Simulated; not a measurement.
# BP (F-43m): O_i (void), q = 0, part 2 of 2

How does the lattice of BP (F-43m) respond to O_i (void) at charge 0, and which states lie at the filling edge? The model is a cell of 54 host atoms with 1 O put in.

Plane-wave PAW DFT, r2SCAN; relaxation and single points of a defect supercell.

So far. Step 2 (Relaxation, r2SCAN): Among the atoms that came to bonding distance: B5–O55 1.39 Å (from 1.96); P54–O55 1.54 Å (from 2.27).

**3. Levels and charges at this geometry**

Level of this step: plane-wave PAW DFT, r2SCAN; single point of a neutral defect supercell on the structure relaxed with r2SCAN; PAW set soft_1.

This run also reports how far each state near the gap is spread.

q0.point/input.yaml

```yaml
crystal:
  checkpoint: "../q0.relax.run"
  host: checkpoint
basis:
  ecutwfc: 500
  xc_grid: 2
hamiltonian:
  xc: r2scan
  pseudopotentials: { kind: paw, paw: { folder: soft_1 } }
kpoints:
  mp_grid: { grid: [2, 2, 2], shift: [0.5, 0.5, 0.5] }
scf:
  occupations: { method: fixed }
  max_iter: 100
output:
  forces: true
  eigenvalues: true
  charged_corrections:
    epsilon: 9.31
    static_epsilon: 9.42
    defect_position: [0.75, 0.083333, 0.75]
  eigenstates: { localisation: true }
  populations: true
  band_densities: [{ bands: [v1, v1] }, { bands: [c1, c1] }]
  write_density: true
  write_potential: true
  volumetric_format: npy
checkpoint:
  read: "../q0.relax.run"
  write: "../q0.point.run"
  compress: false
  write_wavefunctions: false
  write_every: 100000
```

The run is started by

```bash
dft run input.yaml --threads 4 --pin off --max-ram 7536MiB --backend cpu --events-out ev --progress --plain --runs-dir out
```

Numbers of over 12 decimals in the logs are rounded to 6 here.

Log:

```text
[...]
crystal.checkpoint: the structure is that of <dir>, a `relax` run, at its step 13: its result, under r2scan at a charge of 0 e; 55 atoms read, 0 with a starting moment; crystal.structure_sha256 for this input is
[...]
Crystal: 55 atoms, lattice volume = 630.129 Å³
Basis set: ecut = 500 eV, 16049 PW (Γ), exchange–correlation on 144×144×144 points (8 copies of the dense FFT grid, shifted against one another)
Bands: 166, of which v1, the nominal top of the filled ones, is band 111 counted from 1 (110 counted from 0)
Symmetry: 1 space group operations
[...]
k-points: 4 of 8 (time reversal used)
[...]
SCF iter   1: F=—  HF=-25316.416964 eV  |F-HF|=—  |Δ(HF+E_count)|=         —  Δρ=7.87e-7  dr2=3.13e-9  dr2_τ=1.03e-10  ethr=4.46e-12  ⟨swp⟩=3.0  Hψ=1556  notcnv=0
[...]
SCF iter   2: F=-25316.416964 eV  HF=-25316.416964 eV  |F-HF|=6.73e-10  |Δ(HF+E_count)|=   1.10e-9  Δρ=4.95e-7  dr2=1.31e-9  dr2_τ=3.03e-11  ethr=1.41e-12  ⟨swp⟩=8.0  Hψ=2993  notcnv=0
SCF 1 converged in 2 iterations: F = -25316.416964 eV  dr2 = 1.31e-9
[...]
SCF converged after 2 iterations
Free energy (F): -25316.416964 eV
[...]
Internal energy: -25316.416964 eV  (E = F + TS)
E sigma→0 (E₀):  -25316.416964 eV
Fermi energy:    9.067779 eV
[...]
--- Forces (eV/Å), atoms counted from 1 ---
  atom   1  B     -0.00099209    -0.00031488     0.00185096
  atom   2  P      0.00014050    -0.00003710    -0.00017085
  [... 2 atoms left out ...]
  atom   5  B     -0.00541406     0.00549776     0.00265737
  [... 16 atoms left out ...]
  atom  22  P      0.00000500     0.00066208    -0.00010303
  [... 1 atom left out ...]
  atom  24  P      0.00061350    -0.00009444    -0.00032729
  [... 11 atoms left out ...]
  atom  36  P      0.00051916    -0.00028400    -0.00016039
  atom  37  B     -0.00311961    -0.00206608     0.00310519
  [... 2 atoms left out ...]
  atom  40  P      0.00262698     0.00112346    -0.00112417
  atom  41  B     -0.00068257     0.00001438     0.00080043
  [... 5 atoms left out ...]
  atom  47  B      0.00117775    -0.00089109     0.00141160
  [... 4 atoms left out ...]
  atom  52  P     -0.00016480    -0.00024699     0.00177663
  [... 2 atoms left out ...]
  atom  55  O      0.00552547    -0.00478611    -0.00283704
  max |Σ_I F_I| component: 5.82e-3 eV/Å
--- Band table (eV) ---
[...]
[... further k-points left out ...]
--- Löwdin populations: 55 sites ---
  site symbol       q [e]
     0      B      3.6941
     1      P      4.2956
  [... 2 atoms left out ...]
     4      B      3.2813
  [... 16 atoms left out ...]
    21      P      4.2983
  [... 1 atom left out ...]
    23      P      4.3020
  [... 11 atoms left out ...]
    35      P      4.3048
    36      B      3.6328
  [... 2 atoms left out ...]
    39      P      4.2722
    40      B      3.6221
  [... 5 atoms left out ...]
    46      B      3.6170
  [... 4 atoms left out ...]
    51      P      4.2953
  [... 2 atoms left out ...]
    54      O      6.5800
  spilling = 0.008662 (of n_electrons = 222.000000)
--- Band densities, each state counted as filled ---
  window                                       electrons  max residual (eV)  cut levels
  bands: [v1, v1]                               2.000000             3.3e-9           0
  bands: [c1, c1]                               2.000000             1.6e-5           0
```

Wall time 28 s (4 threads of Arm Neoverse V1, shared host); peak memory 2.6 GiB.

States next to the filling edge at the first k-point, on the run's own zero (eigenstates.tsv). The participation number counts the atoms that a state is spread over, of 55; bands count from 0.

| spin | band | energy (eV) | occupation | participation | largest share on | share |
| --- | --- | --- | --- | --- | --- | --- |
| both | 105 | 7.881 | 2.00 | 39.9 | O55 | 0.07 |
| both | 106 | 8.090 | 2.00 | 50.5 | B51 | 0.03 |
| both | 107 | 8.155 | 2.00 | 53.0 | B5 | 0.03 |
| both | 108 | 8.429 | 2.00 | 41.8 | P52 | 0.05 |
| both | 109 | 8.969 | 2.00 | 50.5 | B53 | 0.03 |
| both | 110 | 9.068 | 2.00 | 53.4 | B17 | 0.02 |
| both | 111 | 11.079 | 0.00 | 50.5 | P54 | 0.05 |
| both | 112 | 11.158 | 0.00 | 52.4 | P28 | 0.03 |
| both | 113 | 11.247 | 0.00 | 51.6 | P2 | 0.03 |
| both | 114 | 11.421 | 0.00 | 45.2 | P54 | 0.04 |
| both | 115 | 11.518 | 0.00 | 45.5 | P48 | 0.04 |

Under r2SCAN at the first k-point of a 2×2×2 shifted mesh, the highest filled state is spread over 53 of 55 atoms, and the lowest empty one, 2.01 eV above it, is spread over 50 of 55 atoms.

Löwdin populations of the atoms near the centre, and their excess over far atoms of the same element, which can also hold differences between inequivalent host sites (the log counts sites from 0):

| atom | distance from the centre (Å) | electrons | excess |
| --- | --- | --- | --- |
| O55 | 1.31 | 6.580 | - |
| B41 | 1.94 | 3.622 | -0.015 |
| B47 | 1.95 | 3.617 | -0.020 |
| B5 | 2.04 | 3.281 | -0.355 |
| B37 | 2.19 | 3.633 | -0.004 |
| P24 | 2.26 | 4.302 | 0.008 |
| P36 | 2.27 | 4.305 | 0.011 |
| P22 | 2.28 | 4.298 | 0.005 |

Smooth density of the highest filled band in the ab plane at fractional z = 0.750, through the centre, with atoms of O within 0.45 Å of it.

Ten steps, logarithmic in the rise over the least value, from '0' (0.00 × 1e-2 Å⁻³) to '9' (3.48 × 1e-2 Å⁻³), each cell a mean:
```
333212577643212467653214775
234321356654321256764311343
133332124543321124554311110
022222111222111111232111110
011113331000012321000013321
100014554200013442100024543
200024676310013554200024665
420014687531013576421014676
642112578742112577643212467
543210356654321356654321246
443211023444321134544321123
222111111222222211222222111
000012221001112332000012321
000013442100013443100013442
100013554200013554310013553
210003576521013566420013565
532212577753212467642102566
653320256654311356654211356
543321024543321134554321134
222111111222211112333332012
000012221000012321122444310
000013432000013432101368741
100013554100013454200148984
221113566421012566421114875
```
Columns run along a (9.6 Å), rows up along b (9.6 Å). Atoms in or near the plane, at fractional coordinates: O at (0.89, 0.01).

Smooth density of the lowest empty band in the ab plane at fractional z = 0.750, through the centre, with atoms of O within 0.45 Å of it.

Values in units of 1e-3 Å⁻³, 13 rows by 16 columns, each cell a mean:
```
1.1 2.5 3.2 2.0 1.3 4.1 3.9 2.4 2.1 2.2 2.5 3.7 2.6 1.1 1.0 1.2
2.0 4.1 6.5 5.2 1.9 1.3 2.5 3.9 4.7 2.8 1.1 1.9 3.1 3.2 2.1 1.2
2.3 3.3 5.2 5.5 2.8 1.2 1.5 3.0 5.1 4.4 1.6 1.0 1.6 2.7 3.6 2.8
2.9 1.8 2.0 2.8 3.3 2.4 1.4 1.5 3.1 5.7 4.4 1.8 1.0 1.2 3.2 4.8
4.0 2.2 1.3 0.9 1.8 3.8 2.6 1.4 1.6 3.4 5.6 4.7 2.2 1.3 2.0 4.0
2.4 3.4 3.9 3.0 1.7 2.1 2.9 3.4 3.6 2.4 2.1 3.6 4.0 3.4 2.2 1.7
0.9 2.2 4.1 4.7 2.6 1.1 1.6 3.3 4.9 3.3 1.3 1.4 2.6 3.6 3.0 1.2
1.8 1.4 2.1 3.5 4.0 2.3 1.3 1.8 3.3 3.8 2.2 1.4 1.5 2.2 3.6 3.5
4.3 2.0 1.2 1.3 2.9 4.2 2.5 1.4 1.5 2.7 3.3 2.4 1.3 1.1 2.6 5.2
3.2 3.3 3.0 2.2 1.4 2.6 3.8 3.8 3.2 1.7 1.4 2.9 2.4 1.7 1.7 2.2
1.8 3.0 4.5 4.5 2.5 1.5 2.5 4.6 6.1 3.7 1.0 1.1 1.6 1.6 1.6 1.5
1.1 1.7 2.8 4.0 3.7 2.1 1.5 2.4 4.5 4.5 1.8 0.5 0.3 1.5 2.3 0.7
0.6 1.2 1.4 1.7 4.2 5.0 2.3 1.2 2.1 3.9 3.4 1.8 0.6 1.8 7.6 1.6
```
Columns run along a (9.6 Å), rows up along b (9.6 Å). Atoms in or near the plane, at fractional coordinates: O at (0.89, 0.01).

Valence density in the ab plane at fractional z = 0.750, through the centre, with atoms of O within 0.45 Å of it. It is the smooth field of the valence electrons, not physical close to the nuclei.

Values in e/Å³, 13 rows by 16 columns, each cell a mean:
```
0.4 0.1 0.1 0.2 0.6 0.6 0.3 0.1 0.2 0.4 0.7 0.4 0.2 0.2 1.3 1.4
0.1 0.1 0.1 0.2 0.2 0.3 0.2 0.2 0.2 0.2 0.2 0.2 0.2 0.1 0.1 0.2
0.0 0.0 0.1 0.2 0.1 0.1 0.1 0.1 0.2 0.2 0.1 0.1 0.1 0.1 0.1 0.1
0.2 0.1 0.1 0.3 0.4 0.2 0.1 0.1 0.2 0.4 0.3 0.1 0.1 0.1 0.3 0.4
0.5 0.2 0.1 0.3 0.7 0.6 0.3 0.1 0.2 0.5 0.7 0.4 0.1 0.1 0.4 0.7
0.4 0.2 0.1 0.2 0.3 0.4 0.3 0.2 0.2 0.3 0.4 0.4 0.2 0.1 0.2 0.3
0.1 0.1 0.1 0.1 0.1 0.1 0.1 0.1 0.1 0.2 0.1 0.1 0.1 0.1 0.2 0.1
0.1 0.0 0.1 0.2 0.3 0.1 0.1 0.1 0.2 0.3 0.2 0.1 0.0 0.1 0.3 0.2
0.3 0.1 0.1 0.3 0.6 0.5 0.2 0.1 0.2 0.5 0.6 0.3 0.1 0.1 0.4 0.6
0.5 0.2 0.1 0.2 0.4 0.6 0.3 0.2 0.2 0.3 0.6 0.4 0.2 0.1 0.2 0.5
0.2 0.1 0.1 0.1 0.2 0.2 0.2 0.1 0.1 0.1 0.2 0.2 0.1 0.1 0.1 0.1
0.1 0.0 0.1 0.2 0.2 0.1 0.1 0.1 0.1 0.2 0.1 0.1 0.2 0.8 0.9 0.2
0.2 0.1 0.1 0.3 0.5 0.4 0.1 0.1 0.2 0.5 0.5 0.2 0.1 1.4 4.7 1.9
```
Columns run along a (9.6 Å), rows up along b (9.6 Å). Atoms in or near the plane, at fractional coordinates: O at (0.89, 0.01).

**4. Outcome**

```json
{
 "charge": "0",
 "total moment": "none, the run has no spin polarisation",
 "energy gained in the first finished relaxation of this state as set up": "8.10 eV, from the start as set up",
 "largest displacement from the places given at the start": "1.31 Å",
 "neighbours of O55": "B 1.39, P 1.54, B 2.34, P 2.37, P 2.52, B 2.74, B 2.79 Å",
 "highest filled state at the first k-point": "spread over 53 of 55 atoms",
 "lowest empty state at the first k-point": "2.01 eV above it, spread over 50 of 55 atoms"
}
```

What this shows: At charge 0 the cell relaxes by 8.10 eV from its start (a figure that depends in part on that start) in its first finished relaxation; after the last one (r2SCAN) atoms stand up to 1.31 Å from the places given at the start; at the first k-point the highest filled state is spread over 53 of 55 atoms and the lowest empty one lies 2.01 eV above it. place-levels (r2SCAN) holds charge 0 at 0 μB, and puts (0/−1) at 1.45 eV (with band filling) (no change of the lowest state) above the valence top, with a gap of 1.41 eV. The energy fell by 8.096 eV from the randomly displaced start; against the sites as typed, O55 ends farthest off, by 1.31 Å, once the mean shift is taken out. O55 ends 1.31 Å from where it was put, so the defect's name tells the start alone. Keep in mind: r2SCAN makes the gap too small and tends to spread out bound carriers.

[Logs are printed without paths, hosts, clocks, repeated set-up lines and the standing remarks that a program may print on its own settings, such as how far it seeks lower states.]

[Hosts, paths, dates, database ids (printed as entryN), source tags and the programs' standing remarks are cut or masked in the printed files.]

[A defect's name tells the site on which it was built; relaxed atoms can leave that site.]

[For some hosts the program warned that the k-mesh of the response run may be too coarse for force constants and the static dielectric constant; such warnings are not shown here.]
